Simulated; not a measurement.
**TePd (P6_3/mmc): converging λ and the resistivity**

Wanted: the sensitivity of the electron–phonon results for TePd (P6_3/mmc) to each numerical setting, wrong inputs included. The first relaxation steps of the session are not shown, so no cell shown is the starting entry, unless a step says so.

Calculated with an electronic-structure code; DFT PBEsol, scalar-relativistic, plane waves, PAW.

**What experiment says.**

“PdTe a 4.5K Type II BCS Superconductor” (2014, arxiv:1411.1181) reports for PdTe, by low-temperature heat capacity fit (polycrystalline, solid-state reaction at 750 C): Sommerfeld coefficient γ (normal-state electronic specific heat coefficient) 6.01 mJ/(mol K²).

### Step 1. The cell after earlier relaxation steps

It takes space group P6_3/mmc (No. 194, hexagonal). Conventional cell: a = 4.158 Å, b = 4.158 Å, c = 5.610 Å, α = 90.00°, β = 90.00°, γ = 120.00°. Nearest to Te lie 6 Pd at 2.78 Å. Nearest to Pd lie 6 Te at 2.78 Å and 2 Pd at 2.81 Å. Farther neighbours and most contacts between anions are not listed.

### Step 2. Tight relaxation

Phonons are second derivatives about the minimum, so the remaining forces must be small: the thresholds are tightened. Earlier relaxation steps are not shown.

input.yaml

```yaml
crystal:
  lattice:
    - [4.1577088937, 0.0, 0.0]
    - [-2.0788544468, 3.6006815235, 0.0]
    - [0.0, 0.0, 5.6104398957]
  atoms:
    - { symbol: Te, position: [0.3333333333, 0.6666666667, 0.25] }
    - { symbol: Te, position: [0.6666666667, 0.3333333333, 0.75] }
    - { symbol: Pd, position: [0.0, 0.0, 0.0] }
    - { symbol: Pd, position: [0.0, 0.0, 0.5] }
kpoints:
  mp_grid: { grid: [9, 9, 6] }
hamiltonian:
  xc: pbesol
scf:
  occupations: { method: methfessel_paxton, width: 0.2 }
output:
  forces: true
  stress: true
  eigenvalues: true
relax:
  adjacent_minimum: "off"
  f_tol: 0.001
  max_steps: 60
  cell: { stress_tol: 0.01 }
```

Launch:

```bash
$ dft run input.yaml --threads 8 --pin off --max-ram 16384MiB --backend cpu --events-out ev --progress --plain --runs-dir out
```

Numbers of over 12 decimals in the logs are rounded to 6 here.

Output:

```text
[the first part of the log is left out]
  E_aug_tail   = 0.000053  (compensation charges beyond the density's cutoff)
  E_ewald      = -8470.093595
  E_core_change = 1.354679  (= ΣΔE_core)
  E_smearing   = -0.002818  (= −TS)
  E_closure    = -0.000000  (closes the sum)
  Σ components = -27617.839122   (vs F -27617.839122, Δ=0.00e0)
--- Forces (eV/Å), atoms counted from 1 ---
  atom   1  Te     0.00000000    -0.00000000    -0.00000000
  atom   2  Te     0.00000000     0.00000000     0.00000000
  atom   3  Pd    -0.00000000    -0.00000000    -0.00000000
  atom   4  Pd    -0.00000000     0.00000000     0.00000000
  max |Σ_I F_I| component: 1.73e-18 eV/Å
--- Stress (GPa, compression-positive) ---
        0.000413       0.000000      -0.000000
       -0.000000       0.000413      -0.000000
       -0.000000      -0.000000       0.000092
  P = ⅓ Tr σ = 0.0003 GPa (0.003 kbar)
--- Band table (eV; the first three rows and the last of 48) ---
  k-point 0: bands = ["-69.6160", "-69.6016", "-35.4544", "-35.4109", "-35.4109", "-35.3931", "-35.3931", "-35.2719", "-22.5313", "-22.5313", "-22.5249", "-22.5242", "-22.5234", "-22.5234", "-22.5213", "-22.5213", "-22.5188", "-22.5188", "1.4045", "3.8731", "8.4005", "9.4538", "9.4538", "10.3953", "11.2428", "11.2428", "11.7377", "11.7377", "12.8394", "12.8394", "13.8490", "13.8490", "14.7970", "15.5045", "16.7651", "16.7651", "17.2067", "18.2975", "20.1423", "20.1423", "23.0594"]
  k-point 1: bands = ["-69.6151", "-69.6026", "-35.4422", "-35.4097", "-35.4097", "-35.3943", "-35.3943", "-35.2842", "-22.5306", "-22.5306", "-22.5248", "-22.5243", "-22.5237", "-22.5237", "-22.5213", "-22.5213", "-22.5192", "-22.5192", "1.5151", "3.5914", "8.8115", "9.5534", "9.5534", "10.5235", "11.3177", "11.3177", "11.4695", "11.4695", "12.5832", "12.5832", "14.3165", "14.3165", "14.3830", "14.8227", "16.6723", "16.6723", "17.6114", "18.8715", "20.1978", "20.1978", "22.4572"]
  k-point 2: bands = ["-69.6124", "-69.6052", "-35.4091", "-35.4065", "-35.4065", "-35.3976", "-35.3976", "-35.3178", "-22.5289", "-22.5289", "-22.5247", "-22.5247", "-22.5247", "-22.5244", "-22.5211", "-22.5211", "-22.5201", "-22.5201", "1.8389", "2.9816", "9.7601", "9.8455", "9.8455", "10.7987", "10.8927", "10.8927", "11.5309", "11.5309", "12.2137", "12.2137", "13.6006", "13.6740", "15.1095", "15.1095", "16.3740", "16.3740", "18.4851", "19.6384", "20.3992", "20.3992", "21.5364"]
  k-point 47: bands = ["-69.6088", "-69.6088", "-35.4035", "-35.4035", "-35.4031", "-35.4031", "-35.3634", "-35.3634", "-22.5285", "-22.5285", "-22.5258", "-22.5258", "-22.5213", "-22.5213", "-22.5208", "-22.5208", "-22.5198", "-22.5198", "3.1934", "3.1934", "9.1353", "9.1353", "9.8373", "9.8373", "10.6069", "10.6069", "11.9153", "11.9153", "11.9786", "11.9786", "12.6442", "12.6442", "13.0028", "13.0028", "17.1290", "17.1290", "20.3445", "20.3445", "20.6185", "20.6185", "23.1648"]
--- Relaxed structure (3 steps of the walk, 3 accepted, 1 SCFs on fresh bases) ---
  F+E_penalty+E_count = -27617.83912203 eV   max|allowed force component| = 1.070e-17 eV/Å   (the final SCF, on the basis selected at the relaxed cell)
  cell:  # Å, volume = 84.0033 Å³
    - [4.157352, -2.8865007620928875e-11, 0]
    - [-2.078676, 3.600372, 0]
    - [0, 0, 5.612190]
  atoms:
    - { symbol: Te, position: [0.333333, 0.666667, 0.25] }
    - { symbol: Te, position: [0.666667, 0.333333, 0.75] }
    - { symbol: Pd, position: [0, 0, 0] }
    - { symbol: Pd, position: [0, 0, 0.5] }
```

Wall time 4.2 s (8 threads of Arm Neoverse V2, shared host); peak memory 0.56 GiB.

Little changed from the start: no atom moved by 0.005 Å and no cell edge by 0.1 %.

Numbers from this step:

```
pressure          : 3.06e-4 GPa
volume per atom   : 21.00 Å³
metallic on mesh  : yes
gap on the k-mesh : 0 eV
```

The largest force is now zero by symmetry and the largest stress component 4.1e-4 GPa, small enough for phonons.

### Step 3. Resistivity: k mesh 6×6×4

The k mesh carries the ground state and the response; it alone departs from the middle rung (q 2×2×2, k 4×4×4, scattering 8×8×8, Methfessel–Paxton 0.2 eV or Gaussian 0.15 eV for a magnet, default cutoff).

input.yaml

```yaml
crystal:
  lattice:
    - [4.1573515881, 0.0, 0.0]
    - [-2.078675794, 3.6003720878, 0.0]
    - [0.0, 0.0, 5.6121897228]
  atoms:
    - { symbol: Te, position: [0.3333333333, 0.6666666667, 0.25] }
    - { symbol: Te, position: [0.6666666667, 0.3333333333, 0.75] }
    - { symbol: Pd, position: [0.0, 0.0, 0.0] }
    - { symbol: Pd, position: [0.0, 0.0, 0.5] }
kpoints:
  mp_grid: { grid: [6, 6, 4] }
hamiltonian:
  xc: pbesol
scf:
  occupations: { method: methfessel_paxton, width: 0.2 }
output:
  eigenvalues: true
phonons:
  method: dfpt
  qmesh: [2, 2, 2]
  temperatures: { t_max: 1000, t_step: 50 }
  qpath:
    path:
      - [[0.0, 0.0, 0.0], [0.5, 0.0, 0.0], [0.33333333, 0.33333333, 0.0], [0.0, 0.0, 0.0], [0.0, 0.0, 0.5], [0.5, 0.0, 0.5], [0.33333333, 0.33333333, 0.5], [0.0, 0.0, 0.5]]
      - [[0.5, 0.0, 0.5], [0.5, 0.0, 0.0]]
      - [[0.33333333, 0.33333333, 0.5], [0.33333333, 0.33333333, 0.0]]
    npoints: 10
  electrical_resistivity:
    mesh: [8, 8, 8]
    temperatures: [20.0, 50.0, 80.0, 100.0, 150.0, 200.0, 273.0, 300.0, 400.0, 500.0, 600.0, 800.0]
  superconductivity: { mesh: [8, 8, 8], eliashberg_equations: false }
  electron_occupations: "off"
```

Output:

```text
Warning: phonons: the dynamical matrix that this run interpolates holds no multipole term above the dipole-dipole one, and a site of this crystal is no centre of inversion, so its interpolated transverse optical and acoustic branches and sound speeds can stay off near Gamma, and the density of states and the thermodynamics with them. What a run solves at a wave vector of phonons.qpoints, Gamma apart, where the deck admits one, is free of this, and under fd what a larger phonons.supercell samples
[...]
Crystal: 4 atoms, lattice volume = 84.003 Å³
Basis set: ecut = 420 eV, 1633 PW (Γ), exchange–correlation on 60×60×80 points (8 copies of the dense FFT grid, shifted against one another)
Bands: 41, of which v1, the nominal top of the filled ones, is band 34 counted from 1 (33 counted from 0)
Symmetry: 24 space group operations
k-points: 21 of 144
[...]
SCF iter   1: F=—  HF=-27617.833471 eV  |F-HF|=—  |Δ(HF+E_count)|=         —  Δρ=9.64e-3  dr2=9.09e-2  ethr=1.77e-3  ⟨swp⟩=6.7  Hψ=3421  notcnv=0
[...]
SCF iter   9: F=-27617.814617 eV  HF=-27617.814617 eV  |F-HF|=7.28e-12  |Δ(HF+E_count)|=  9.46e-11  S|Δr|=    0.00e0  Δρ=8.71e-8  dr2=3.08e-12  ethr=1.00e-12  ⟨swp⟩=11.1  Hψ=4475  notcnv=0
SCF 1 converged in 9 iterations: F = -27617.814617 eV  dr2 = 3.08e-12
[...]
iter 1 solved again at ethr=2.18e-8 eV; its pass at ethr=3.10e-3 eV (dr2=1.48e-5 eV) is discarded
SCF iter   1: F=—  HF=-27617.814621 eV  |F-HF|=—  |Δ(HF+E_count)|=         —  Δρ=2.91e-7  dr2=1.73e-11  ethr=2.18e-8  ⟨swp⟩=4.2  Hψ=6117  notcnv=0
eigensolver tolerance schedule: the retry pair's looser diagonalisation over-reported the residual by 852902.73 of it (diagonalisation noise at an unbounded share of the residual, at the tolerance the schedule requests for it); recorded, not acted on — ethr = c·dr2/N_el stays at c = 1.0e-1
[...]
SCF iter   2: F=—  HF=-27617.814617 eV  |F-HF|=—  |Δ(HF+E_count)|=   3.71e-6  S|Δr|=    0.00e0  Δρ=3.06e-7  dr2=2.48e-11  ethr=1.00e-12  ⟨swp⟩=3.2  Hψ=2046  notcnv=0
SCF iter   3: F=-27617.814617 eV  HF=-27617.814617 eV  |F-HF|=3.64e-12  |Δ(HF+E_count)|=  1.82e-11  S|Δr|=    0.00e0  Δρ=1.36e-7  dr2=3.75e-12  ethr=1.00e-12  ⟨swp⟩=4.2  Hψ=2701  notcnv=0
SCF 2 converged in 3 iterations: F = -27617.814617 eV  dr2 = 3.75e-12
phonons: the bands overlap, so this run is a metal and interpolates without the dipole-dipole term. If the crystal is really an insulator or semiconductor, its LO-TO splitting is missing
NSCF: frozen V_eff on 21 k-points
[...]
DFPT response loops at q = (0, 0, 0) (fractional): preconditioner auto → Kerker (q_TF=auto, 2.634 Å⁻¹) (partly filled bands, converged f_vac=0.016); β = 1.00, the filter's whole step (`scf.mixing.beta` (0.50) is not read by the response loops under this deck's `scf.mixing.preconditioner`; to damp them name `kerker` or `kerker_dos`, under which they read `scf.mixing.beta`, and type it under 1.00, their step now; both keys bind the ground state too); Broyden in place of MSR1
[...]
SCF iter   1: F=—  HF=-27617.833471 eV  |F-HF|=—  |Δ(HF+E_count)|=         —  Δρ=9.64e-3  dr2=9.09e-2  ethr=1.77e-3  ⟨swp⟩=6.7  Hψ=3421  notcnv=0
[...]
SCF iter   9: F=-27617.814617 eV  HF=-27617.814617 eV  |F-HF|=7.28e-12  |Δ(HF+E_count)|=  9.46e-11  S|Δr|=    0.00e0  Δρ=8.65e-8  dr2=2.95e-12  ethr=1.00e-12  ⟨swp⟩=3.3  Hψ=2093  notcnv=0
SCF 3 converged in 9 iterations: F = -27617.814617 eV  dr2 = 2.95e-12
[...]
SCF converged after 9 iterations
Stability not checked: this state was not tested for a lower state beside it, because cold or Methfessel-Paxton smearing, or corrected tetrahedra, fill the levels in a way that the test cannot read (fill_not_monotonic; see scf.lower_state_search)
Free energy (F): -27617.814617 eV
[...]
Internal energy: -27617.796633 eV  (E = F + TS)
E sigma→0 (E₀):  -27617.810121 eV
Entropy (-TS):   -0.017984 eV (-4.496 meV/atom)
Fermi energy:    14.911310 eV
[...]
--- Band table (eV; the first three rows and the last of 21) ---
  k-point 0: bands = [... 30 lower, 13.8542, 13.8542, 14.7699, 15.5184, 16.7593, 16.7593, 17.2066, 18.2951, ... 3 higher]
  k-point 1: bands = [... 30 lower, 13.9738, 14.2483, 14.7055, 14.7055, 16.5459, 16.5459, 18.0130, 19.3041, ... 3 higher]
  k-point 2: bands = [... 30 lower, 13.1078, 13.1078, 15.8377, 15.8377, 15.8377, 15.8377, 19.4485, 19.4485, ... 3 higher]
  k-point 20: bands = [... 30 lower, 12.6231, 12.6231, 12.9869, 12.9869, 17.1283, 17.1283, 20.3485, 20.3485, ... 3 higher]
--- Phonons (Γ-DFPT): 4 representative perturbations + reference (Σ response iterations 19) ---
  ASR residual: 1.026e-4 → 0.000e0 eV/Å²; symmetrization residual: 6.285e-7 eV/Å²
  ASR residual per site (eV/Å²): 6.05e-5 6.05e-5 1.03e-4 1.03e-4
  Γ frequencies (cm⁻¹): 0.00 0.00 0.00 73.55 73.55 95.32 95.32 100.72 120.05 127.90 127.90 187.50
--- Phonons (arbitrary-q DFPT): 4 irreducible q on the 2×2×2 mesh ---
  q = [0.0000, 0.0000, 0.0000] (star 1, of the zone-centre solve; hermiticity 1.49e-7, symmetrization 2.33e-10): -0.00 0.00 0.00 73.55 73.55 95.32 95.32 100.72 120.05 127.90 127.90 187.50
  q = [0.0000, 0.0000, -0.5000] (star 1, 4 solved perturbations in 131 linear systems a pass and spin channel, the states on 47 of 144 k-point pairs; hermiticity 1.86e-7, symmetrization 2.23e-9): 51.40 51.40 51.40 51.40 101.92 101.92 137.91 137.91 137.91 137.91 151.48 151.48
[...]
sum rule: each row above includes the acoustic sum rule's correction from the zone centre's row sums; it moved no ω² by more than (0.51 cm⁻¹)²
  mesh force constants: q→R imaginary residual 2.10e-17; ASR residual 1.026e-4 → 0.000e0 eV/Å²; symmetrization residual 7.105e-15 eV/Å²
  interpolated dispersion: 93 rows × 12 modes
  density of states and harmonic sums: on the 18×18×12 q-mesh, interpolated from the force constants of a 2×2×2 supercell (no non-analytic term)
  largest difference from the sums on the solved wave vectors: F 9.07e-2 eV, S 1.23e-4 and C_V 3.22e-5 eV/K
  zero-point energy: 0.078520 eV/cell   skipped modes (ω ≤ 0): 3   left out of the sums: 6.43e-5 of the cell's modes: C_V's classical limit lies that fraction below 3 k_B per atom; for a crystal, a wire or a layer, F and S can be off by more, and a phonons.interpolated_qmesh denser along its periods is the remedy for the sampling
--- Electrical resistivity: potentials and phonons of a 2×2×2 supercell ---
  scattering by harmonic phonons alone, with no dipole-dipole term; scattering by other electrons, impurities, surfaces and spin disorder is left out, and so is spin–orbit coupling
  the resistivity is that of a variational response, whose dependence on the energy is improved iteratively
  at the Fermi level of each mesh (of a tensor a third of its trace):
           mesh   spin    states/(eV spin)  plasma energy (eV)         λ      λ_tr    ħω_log (meV)
          8×8×8                     0.8689              5.3934    0.5013    0.5316           9.428
          4×4×4                     0.8284              4.5004    0.5095    0.5425           9.067
  resistivity on the deck's mesh, µΩ·cm:
     T (K)       trace/3  mesh converged            xx            yy            zz    lowest order   relaxation time
     20.00     1.9520e-1              no     2.3261e-1     2.3261e-1     1.2037e-1       2.8607e-1         1.9642e-1
     50.00      2.2284e0              no      2.6137e0      2.6137e0      1.4579e0        2.4820e0          2.1511e0
     80.00      4.9382e0              no      5.7595e0      5.7595e0      3.2956e0        5.1638e0          4.7139e0
    100.00      6.7082e0              no      7.8137e0      7.8137e0      4.4971e0        6.9221e0          6.3880e0
    150.00      1.0940e1              no      1.2731e1      1.2731e1      7.3583e0        1.1177e1          1.0397e1
    200.00      1.5022e1              no      1.7482e1      1.7482e1      1.0103e1        1.5316e1          1.4269e1
    273.00      2.0876e1              no      2.4309e1      2.4309e1      1.4011e1        2.1272e1          1.9825e1
    300.00      2.3026e1              no      2.6820e1      2.6820e1      1.5439e1        2.3463e1          2.1866e1
    400.00      3.0944e1              no      3.6084e1      3.6084e1      2.0665e1        3.1543e1          2.9383e1
    500.00      3.8814e1              no      4.5313e1      4.5313e1      2.5817e1        3.9589e1          3.6854e1
    600.00      4.6640e1              no      5.4509e1      5.4509e1      3.0904e1        4.7605e1          4.4284e1
    800.00      6.2181e1              no      7.2811e1      7.2811e1      4.0920e1        6.3572e1          5.9040e1
  mean free path at 20 K (of a tensor a third of its trace): 988 nm by what each carries, 735 by the Fermi surface alone
  Hall coefficient in a weak field at 20 K (a third of the trace): -2.824e-11 m³/C (how far it moves between the two finest meshes is not known); by each state's relaxation time: 8.433e-12 m³/C; by a constant relaxation time: 5.550e-11 m³/C
[...]
the resistivity times a path that all electrons share, by the Fermi surface of the deck's mesh alone (a third of the trace): 1.440e-15 Ω·m²
  not converged in the mesh (λ; λ_tr; the resistivity at 20 K by 169.91 %; the resistivity at 50 K by 148.13 %; the resistivity at 80 K by 141.48 %; the resistivity at 100 K by 139.84 %; the resistivity at 150 K by 138.07 %; the resistivity at 200 K by 137.05 %; the resistivity at 273 K by 135.68 %; the resistivity at 300 K by 135.17 %; the resistivity at 400 K by 133.29 %; the resistivity at 500 K by 131.45 %; the r [...]
  vibrations of 8 cells: unjudged by the run; compare a larger repeat
  the changes of the potential over all sites missed a rigid shift's by 0.00 % (the site terms' by 0.04 %)
  between the force constants' wavevectors the phonons are obtained by Fourier interpolation alone: phonons.electron_occupations is off
--- Superconductivity: potentials and phonons of a 2×2×2 supercell ---
  pairing by harmonic phonons, in the closed forms alone; spin fluctuations are left out, and so is spin–orbit coupling
           mesh         λ    ħω_log (meV)  μ* declared at (meV)
          8×8×8    0.5013           9.428               11.281
          4×4×4    0.5095           9.067               11.052
  λ by the species' shares of the modes' patterns: Te 0.2576, Pd 0.2437
  transition temperature on the deck's mesh (K), isotropic and anisotropic, restricted to the Fermi surface (FSR) and over the full bandwidth (FBW), and the last with the density of states resolved in a narrower window:
        μ*   McMillan   Allen–Dynes      iso. FSR      iso. FBW    aniso. FSR    aniso. FBW  narrow window
      0.08      1.776         1.820             -             -             -             -              -
      0.10      1.344         1.374             -             -             -             -              -
      0.12      0.975         0.995             -             -             -             -              -
      0.13      0.814         0.830             -             -             -             -              -
      0.14      0.670         0.683             -             -             -             -              -
      0.16      0.431         0.438             -             -             -             -              -
      0.20      0.133         0.135             -             -             -             -              -
  not judged without the Eliashberg equations: between neighbouring meshes, the two finest first, λ moves by 1.62 %
  vibrations of 8 cells: unjudged by the run; compare a larger repeat
[...]
```

The job ended after 68 s (8 threads; peak memory 1 GiB; 8 min of CPU time).

Reading the cycles: dr2 is the Hartree energy of the density residual (eV), the measure of convergence; HF is the Harris–Foulkes estimate of the energy, which meets the free energy F at convergence.

This step gave:

* zero point energy: 0.07852 eV/cell
* share of imaginary modes in the plain interpolation between solved wavevectors: 0
* highest frequency, solved or plainly interpolated: 198.6 cm⁻¹
* Debye temperature (second moment): 209 K
* resistivity at 300 K: 23.03 μΩ cm, mean of the axes
* coupling constant λ: 0.5013
* density of states at the Fermi level: 0.8689 states/eV a spin and cell
* log mean phonon energy ħω_log: 9.428 meV
* transport coupling constant λ_tr: 0.508, 0.508, 0.5787 (xx, yy, zz)
* Drude plasma energy: 4.72, 4.72, 6.536 eV (xx, yy, zz)
* resistivity times mean free path: 17.28, 17.28, 8.65 × 10⁻¹⁶ Ω m² (xx, yy, zz)
* second-moment phonon energy ħω₂: 11.28 meV

Solved on the 2×2×2 mesh alone; all other wavevectors are interpolated. The phonon branches at the labelled points (cm⁻¹):

```tsv
point	branch 1	branch 2	branch 3	branch 4	branch 9	branch 10	branch 11	branch 12
Γ	0	0	0	74	120	128	128	188
halfway	26	33	72	74	113	138	141	193
M	32	60	68	91	123	139	153	198
halfway	53	65	69	87	126	140	150	198
K	72	72	78	78	140	140	142	199
halfway	36	39	74	77	114	141	142	194
Γ	0	0	0	74	120	128	128	188
halfway	34	34	58	58	129	134	134	177
A	51	51	51	51	138	138	152	152
halfway	58	58	58	58	132	132	159	159
L	66	66	66	66	125	125	167	167
halfway	66	66	77	77	138	138	164	164
H	69	69	89	89	144	144	161	161
halfway	57	57	66	66	136	136	159	159
A	51	51	51	51	138	138	152	152
jump to L	66	66	66	66	125	125	167	167
halfway	45	64	66	86	121	144	150	188
M	32	60	68	91	123	139	153	198
jump to H	69	69	89	89	144	144	161	161
halfway	70	70	83	83	142	142	145	187
K	72	72	78	78	140	140	142	199
```

The Eliashberg function α²F has structure finer than the step of the table below, so its rows give means over 1 meV, whole bins alone (the curve runs from 0.096 to 24.5 meV). Peaks (meV: height): α²F 8.4: 0.377, 10.9: 0.180, 12.8: 0.322, 14.5: 0.313, 17.8: 0.244, 18.2: 0.136; α²F tr 8.4: 0.413, 10.9: 0.203, 12.8: 0.359, 14.5: 0.347, 17.8: 0.269, 18.2: 0.150.

Table of Eliashberg function α²F by phonon energy; means over each step:

```tsv
phonon energy (meV)	α²F	α²F tr
1	1.8e-4	1.3e-4
2	0.00274	0.00211
3	0.0118	0.00984
4	0.0401	0.0379
5	0.0777	0.0799
6	0.103	0.104
7	0.165	0.165
8	0.286	0.303
9	0.190	0.199
10	0.0647	0.0691
11	0.130	0.148
12	0.233	0.265
13	0.291	0.330
14	0.213	0.239
15	0.197	0.213
16	0.132	0.137
17	0.177	0.185
18	0.153	0.168
19	0.0388	0.0419
20	0.0198	0.0216
21	0.0176	0.0188
22	0.0183	0.0191
23	0.0220	0.0240
24	0.0276	0.0297
```

Resistivity, by row:

```tsv
T (K)	ρ_xx (μΩ cm)	ρ_yy	ρ_zz	ρ by Ziman's lowest order, mean	ρ by relaxation times, mean	within 2 % of the coarser mesh
20	0.2326	0.2326	0.1204	0.2861	0.1964	no
50	2.614	2.614	1.458	2.482	2.151	no
80	5.759	5.759	3.296	5.164	4.714	no
100	7.814	7.814	4.497	6.922	6.388	no
150	12.73	12.73	7.358	11.18	10.4	no
200	17.48	17.48	10.1	15.32	14.27	no
273	24.31	24.31	14.01	21.27	19.83	no
300	26.82	26.82	15.44	23.46	21.87	no
400	36.08	36.08	20.67	31.54	29.38	no
500	45.31	45.31	25.82	39.59	36.85	no
600	54.51	54.51	30.9	47.61	44.28	no
800	72.81	72.81	40.92	63.57	59.04	no
```

[end of part 1 of 6]

[Logs are printed without paths, hosts, clocks, repeated set-up lines and the standing remarks that a program may print on its own settings, such as how far it seeks lower states.]

[Hosts, paths, dates, database ids (printed as entryN), source tags and the programs' standing remarks are cut or masked in the printed files.]
